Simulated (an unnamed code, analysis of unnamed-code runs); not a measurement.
## MgIn2S4 (Fd-3m), nudged elastic band: V_S hop (3.8 Å) (q = 0)

Aim: the barrier of one jump in MgIn2S4 (Fd-3m) at charge 0: V_S hop (3.8 Å). The model is a cell of 56 host atoms with 1 S taken out; S is the atom that moves.

Method: plane-wave PAW DFT, PBEsol; nudged elastic band between two relaxed defect structures, in the unnamed code.

Report form: the programs' logs are mostly left out.

**1. The structure**

The cell holds 55 atoms: 8 Mg, 16 In and 31 S. Its edges and angles: a = 10.758 Å, b = 10.758 Å, c = 10.758 Å, α = 90.0°, β = 90.0°, γ = 90.0°. It derives from MgIn2S4 (space group Fd-3m). Nearest the centre at fractional (0.625, 0.507, 0.243): In12 at 1.79 Å, S54 at 1.90 Å, Mg4 at 3.08 Å, Mg7 at 3.08 Å, S26 at 3.17 Å, S36 at 3.17 Å, In13 at 3.29 Å, In20 at 3.30 Å.

The cell's shortest repeat is 10.8 Å.

**2. Relaxation of the start point, charge 0**

The ends come first: from an unrelaxed start the top is counted from too high an energy, and the barrier comes out too low. Small random displacements break the symmetry of the ideal sites, so that the defect can distort if it gains by it.

Contents of q0.start/input.yaml:

```yaml
crystal:
  lattice:
    - [10.75817507, 0.0, 0.0]
    - [0.0, 10.75817507, 0.0]
    - [0.0, 0.0, 10.75817507]
  atoms:
    - { symbol: Mg, position: [0.0, 0.0, 0.5] }
    - { symbol: Mg, position: [0.0, 0.5, 0.0] }
    - { symbol: Mg, position: [0.5, 0.0, 0.0] }
    - { symbol: Mg, position: [0.5, 0.5, 0.5] }
    - { symbol: Mg, position: [0.25, 0.25, 0.75] }
    - { symbol: Mg, position: [0.25, 0.75, 0.25] }
    - { symbol: Mg, position: [0.75, 0.25, 0.25] }
    - { symbol: Mg, position: [0.75, 0.75, 0.75] }
[... 43 atom lines left out ...]
    - { symbol: S, position: [0.11769292, 0.38230708, 0.61769292] }
    - { symbol: S, position: [0.11769292, 0.88230708, 0.11769292] }
    - { symbol: S, position: [0.61769292, 0.38230708, 0.11769292] }
    - { symbol: S, position: [0.61769292, 0.88230708, 0.61769292] }
basis:
  ecutwfc: 420
  xc_grid: 2
hamiltonian:
  xc: pbesol
kpoints:
  mp_grid: { grid: [1, 1, 1] }
scf:
  occupations: { method: fixed }
  max_iter: 150
output:
  forces: true
relax:
  f_tol: 0.015
  max_steps: 70
  random_displacement: { amplitude: 0.03, seed: 3784 }
```

Launch:

```console
$ dft run input.yaml --threads 4 --pin off --max-ram 7536MiB --backend cpu --events-out ev --progress --plain --runs-dir out
```

Wall time 18 s (4 threads of Intel Xeon 6975P-C (Granite Rapids), shared host); peak memory 1.3 GiB; 64 s of CPU time.

Relaxation path:

```tsv
step	energy less that of the first step (eV)	largest force component (eV/Å)
1	0.0000	0.3603
2	-0.1546	0.3083
3	-0.2284	0.0877
4	-0.2353	0.0444
5	-0.2372	0.0228
6	-0.2384	0.0053
```

The atoms that moved most (Å, from the sites as typed, ahead of the random displacement, the mean shift of all atoms taken out):

```tsv
atom	dx	dy	dz	length
In24	-0.002	-0.077	0.001	0.077
S39	0.002	-0.070	-0.001	0.070
S54	0.008	0.029	0.039	0.049
S43	-0.039	0.027	-0.007	0.048
S26	0.024	0.009	0.038	0.045
S28	-0.037	0.008	-0.020	0.042
In12	0.011	0.020	-0.032	0.039
Mg7	-0.018	-0.029	0.018	0.038
```

Neighbours of S54 at the end:

```tsv
atom	distance (Å)
Mg7	2.473
In12	2.602
In13	2.615
In23	2.649
S26	3.555
S40	3.574
S41	3.605
S29	3.769
S36	3.777
S33	3.820
```

This step gave:

```yaml
free_energy: -131178.4940 eV
r_m_s_move_of_the_farther_half_of_the_atoms: 0.01550 Å
largest_move_from_the_ideal_geometry_of_this_structure_a_common_shift_of_the_far_atoms_taken_out: 0.07376 Å
```

The relaxation gained 0.238 eV and ended with a largest force component of 0.0053 eV/Å.

**3. Relaxation of the end point, charge 0**

The end point is relaxed in the same cell and settings, so that the two energies compare. Atoms more than 3.2 Å from the middle of the hop start where the first relaxation left them, the nearer ones on or close to their ideal places, with small random displacements.

Contents of q0.end/input.yaml:

```yaml
crystal:
  lattice:
    - [10.75817507, 0.0, 0.0]
    - [0.0, 10.75817507, 0.0]
    - [0.0, 0.0, 10.75817507]
  atoms:
    - { symbol: Mg, position: [0.0012765, 0.00092813, 0.50025154] }
    - { symbol: Mg, position: [0.00023347, 0.49938814, -0.00024044] }
[... 1 atom line left out ...]
    - { symbol: Mg, position: [0.5, 0.5, 0.5] }
[... 2 atom lines left out ...]
    - { symbol: Mg, position: [0.75, 0.25, 0.25] }
[... 4 atom lines left out ...]
    - { symbol: In, position: [0.625, 0.625, 0.125] }
    - { symbol: In, position: [0.37547244, 0.3751267, 0.12558114] }
[... 6 atom lines left out ...]
    - { symbol: In, position: [0.87634666, 0.62643852, 0.37440644] }
[... 5 atom lines left out ...]
    - { symbol: S, position: [0.38230708, 0.61769292, 0.11769292] }
[... 2 atom lines left out ...]
    - { symbol: S, position: [0.36988355, 0.36912827, 0.36793054] }
[... 6 atom lines left out ...]
    - { symbol: S, position: [0.86769292, 0.63230708, 0.13230708] }
[... 3 atom lines left out ...]
    - { symbol: S, position: [0.61672146, 0.61645107, 0.88327946] }
[... 2 atom lines left out ...]
    - { symbol: S, position: [0.87854611, 0.38465145, 0.38179639] }
[... 4 atom lines left out ...]
    - { symbol: S, position: [0.63221317, 0.86711529, 0.13212095] }
[... 5 atom lines left out ...]
    - { symbol: S, position: [0.632116, 0.632116, 0.367884] }
    - { symbol: S, position: [0.61765225, 0.87864568, 0.61725261] }
basis:
  ecutwfc: 420
  xc_grid: 2
hamiltonian:
  xc: pbesol
kpoints:
  mp_grid: { grid: [1, 1, 1] }
scf:
  occupations: { method: fixed }
  max_iter: 150
output:
  forces: true
relax:
  f_tol: 0.015
  max_steps: 70
  random_displacement: { amplitude: 0.01, seed: 3784 }
```

Wall time 16 s (4 threads); peak memory 1.3 GiB.

The steps of the relaxation:

```tsv
step	energy less that of the first step (eV)	largest force component (eV/Å)
1	0.0000	0.3928
2	-0.0931	0.1311
3	-0.1140	0.0648
4	-0.1165	0.0340
5	-0.1176	0.0101
6	-0.1176	0.0101
```

The atoms that moved most (Å, from the sites as typed, ahead of the random displacement):

```tsv
atom	dx	dy	dz	length
S39	-0.001	0.084	-0.021	0.086
In24	-0.002	0.061	0.002	0.061
S47	0.004	-0.020	0.057	0.060
S51	-0.013	0.010	0.046	0.049
S54	-0.001	-0.043	-0.024	0.049
S31	-0.015	-0.004	0.043	0.045
S55	-0.009	0.043	0.000	0.044
Mg3	0.008	-0.038	0.018	0.043
```

Neighbours of S54 at the end:

```tsv
atom	distance (Å)
Mg4	2.469
In12	2.602
In20	2.620
In24	2.642
S36	3.561
S48	3.572
S32	3.602
S43	3.764
S26	3.782
S28	3.812
```

Read from the output:

```
free energy                                                                                       : -131178.4935 eV
r.m.s. move of the farther half of the atoms                                                      : 0.01579 Å
largest move from the ideal geometry of this structure, a common shift of the far atoms taken out : 0.05109 Å
```

The relaxation gained 0.118 eV and ended with a largest force component of 0.010 eV/Å. The end lies within 1 meV of the start.

**4. Nudged elastic band, charge 0**

3 movable images are laid between the ends on straight lines. Each image feels the true force across the path and a spring force along it. The highest image is set to climb to the top of the path.

This step: plane-wave PAW DFT, PBEsol; nudged elastic band between two relaxed defect structures.

Contents of q0.neb/input.yaml:

```yaml
crystal:
  lattice:
    - [10.75817507, 0.0, 0.0]
    - [0.0, 10.75817507, 0.0]
    - [0.0, 0.0, 10.75817507]
  atoms:
    - { symbol: Mg, position: [0.0014196, 0.001254, 0.50045624] }
    - { symbol: Mg, position: [0.00037657, 0.49971401, -3.573e-05] }
    - { symbol: Mg, position: [0.49984598, 0.00111148, -0.00095859] }
    - { symbol: Mg, position: [0.50037455, 0.50105499, 0.50018396] }
    - { symbol: Mg, position: [0.24998057, 0.25023639, 0.75038519] }
    - { symbol: Mg, position: [0.24730408, 0.75003105, 0.25078382] }
    - { symbol: Mg, position: [0.7483966, 0.24748434, 0.25199414] }
    - { symbol: Mg, position: [0.74981006, 0.75018458, 0.75301616] }
    - { symbol: In, position: [0.12554848, 0.12623166, 0.12486639] }
    - { symbol: In, position: [0.12426023, 0.62506016, 0.62579496] }
    - { symbol: In, position: [0.62548759, 0.12380023, 0.62419303] }
    - { symbol: In, position: [0.62603929, 0.62697345, 0.12235449] }
    - { symbol: In, position: [0.37561555, 0.37545256, 0.12578584] }
    - { symbol: In, position: [0.37469454, 0.87542695, 0.62564328] }
    - { symbol: In, position: [0.87453339, 0.3754499, 0.62486235] }
    - { symbol: In, position: [0.87538428, 0.87693474, 0.12542347] }
    - { symbol: In, position: [0.37632811, 0.12415153, 0.3749732] }
    - { symbol: In, position: [0.37417487, 0.62514749, 0.876213] }
    - { symbol: In, position: [0.87569019, 0.12618534, 0.87483482] }
    - { symbol: In, position: [0.87648977, 0.62676438, 0.37461114] }
    - { symbol: In, position: [0.12464185, 0.37475429, 0.37555606] }
    - { symbol: In, position: [0.12507018, 0.87607313, 0.87505787] }
    - { symbol: In, position: [0.62468075, 0.37442393, 0.87566389] }
    - { symbol: In, position: [0.6248365, 0.86801787, 0.3753881] }
    - { symbol: S, position: [0.38280613, 0.11714004, 0.61765167] }
    - { symbol: S, position: [0.38451971, 0.6186469, 0.12151771] }
    - { symbol: S, position: [0.88262659, 0.11843631, 0.11786544] }
    - { symbol: S, position: [0.87892806, 0.6185665, 0.61616175] }
    - { symbol: S, position: [0.37002665, 0.36945413, 0.36813524] }
    - { symbol: S, position: [0.36777385, 0.86745723, 0.86778068] }
    - { symbol: S, position: [0.86718425, 0.36874464, 0.86721253] }
    - { symbol: S, position: [0.86799088, 0.86756494, 0.36819555] }
    - { symbol: S, position: [0.36847402, 0.13327811, 0.13258691] }
    - { symbol: S, position: [0.36907257, 0.63261289, 0.63121203] }
    - { symbol: S, position: [0.86780503, 0.13322374, 0.63201792] }
    - { symbol: S, position: [0.86682779, 0.63304696, 0.13344603] }
    - { symbol: S, position: [0.11765702, 0.11824622, 0.88285189] }
    - { symbol: S, position: [0.11603192, 0.61692622, 0.38328003] }
    - { symbol: S, position: [0.61788819, 0.11136671, 0.38248986] }
    - { symbol: S, position: [0.61686456, 0.61677693, 0.88348416] }
    - { symbol: S, position: [0.3824126, 0.38294358, 0.88375081] }
    - { symbol: S, position: [0.38283675, 0.87913354, 0.38252806] }
    - { symbol: S, position: [0.87868922, 0.38497731, 0.38200109] }
    - { symbol: S, position: [0.88249576, 0.88339073, 0.88360381] }
    - { symbol: S, position: [0.13323792, 0.36884256, 0.13309073] }
    - { symbol: S, position: [0.13257381, 0.86746677, 0.63248965] }
    - { symbol: S, position: [0.63221564, 0.36917152, 0.63036685] }
    - { symbol: S, position: [0.63235627, 0.86744115, 0.13232565] }
    - { symbol: S, position: [0.13369722, 0.13313438, 0.36741492] }
    - { symbol: S, position: [0.13225574, 0.63309446, 0.86788178] }
    - { symbol: S, position: [0.63300342, 0.13291254, 0.86676739] }
    - { symbol: S, position: [0.1165774, 0.3828878, 0.61787625] }
    - { symbol: S, position: [0.11700473, 0.88335083, 0.11782584] }
    - { symbol: S, position: [0.6184427, 0.38519209, 0.12160351] }
    - { symbol: S, position: [0.61779535, 0.87897154, 0.61745731] }
basis:
  ecutwfc: 420
  xc_grid: 2
hamiltonian:
  xc: pbesol
kpoints:
  mp_grid: { grid: [1, 1, 1] }
scf:
  occupations: { method: fixed }
  max_iter: 150
output:
  forces: true
neb:
  images: 3
  f_tol: 0.03
  climbing: true
  initial_path: linear
  max_iterations: 45
  order_check: false
  final_atoms:
    - { symbol: Mg, position: [0.00026273, 5.264e-05, 0.5002674] }
    - { symbol: Mg, position: [0.00286159, 0.49901059, 0.00101882] }
[... 1 atom line left out ...]
    - { symbol: Mg, position: [0.50085158, 0.49952401, 0.50280873] }
[... 2 atom lines left out ...]
    - { symbol: Mg, position: [0.74916168, 0.25095701, 0.24947334] }
[... 4 atom lines left out ...]
    - { symbol: In, position: [0.62479103, 0.62517938, 0.12422033] }
    - { symbol: In, position: [0.37728955, 0.37553898, 0.12473856] }
[... 6 atom lines left out ...]
    - { symbol: In, position: [0.87579148, 0.62511765, 0.37475575] }
[... 5 atom lines left out ...]
    - { symbol: S, position: [0.38341609, 0.61742872, 0.1180313] }
[... 2 atom lines left out ...]
    - { symbol: S, position: [0.37134255, 0.3680366, 0.36650363] }
[... 6 atom lines left out ...]
    - { symbol: S, position: [0.86634985, 0.62926025, 0.13182421] }
[... 3 atom lines left out ...]
    - { symbol: S, position: [0.61786541, 0.6172239, 0.88303018] }
[... 2 atom lines left out ...]
    - { symbol: S, position: [0.8807581, 0.38246026, 0.38063124] }
[... 4 atom lines left out ...]
    - { symbol: S, position: [0.63306091, 0.86529666, 0.13331142] }
[... 5 atom lines left out ...]
    - { symbol: S, position: [0.63241027, 0.62844273, 0.36592984] }
    - { symbol: S, position: [0.61719994, 0.88290169, 0.61745414] }
```

It took 2.6 min on 4 threads; peak memory 3.4 GiB.

Images along the path:

```tsv
image	path (Å)	energy (eV)	S54: x, y, z (Å)
0	0.000	0.0000	6.653, 4.144, 1.308
1	1.267	0.3758	6.528, 4.543, 2.226
2	2.533	0.7469	6.725, 5.110, 2.962
3	3.802	0.3764	6.919, 5.870, 3.540
4	5.070	0.0005	6.804, 6.761, 3.937
```

Read from the output:

* free energy: -131177.7471 eV
* barrier forward: 0.7469 eV
* barrier backward: 0.7464 eV
* end less start: 4.94e-4 eV
* hop length: 3.712 Å

Track of the atom that was set to move:

```tsv
image	x (Å)	y (Å)	z (Å)	nearest neighbour	distance (Å)
0	6.653	4.144	1.308	Mg	2.473
1	6.528	4.543	2.226	Mg	2.465
2	6.725	5.11	2.962	In	2.479
3	6.919	5.87	3.54	Mg	2.462
4	6.804	6.761	3.937	Mg	2.469
```

The band met its tolerance of 0.03 eV/Å after 13 iterations, with image 2 on top (the start counts as 0). S54, which moves farthest between the ends, has 1 Mg at 2.47 Å and 3 In at 2.60 to 2.65 Å nearest at the start and 1 In at 2.48 Å and 2 Mg at 2.56 Å at the top. In at least one step between neighbouring images a covalent bond changes partner or an atom goes far. The images sample such a step coarsely, so the top may lie higher.

(Part 1 of 2 ends here.)

[Logs are printed without paths, hosts, clocks, repeated set-up lines and the standing remarks that a program may print on its own settings, such as how far it seeks lower states.]

[Hosts, paths, dates, database ids (printed as entryN), source tags and the programs' standing remarks are cut or masked in the printed files.]
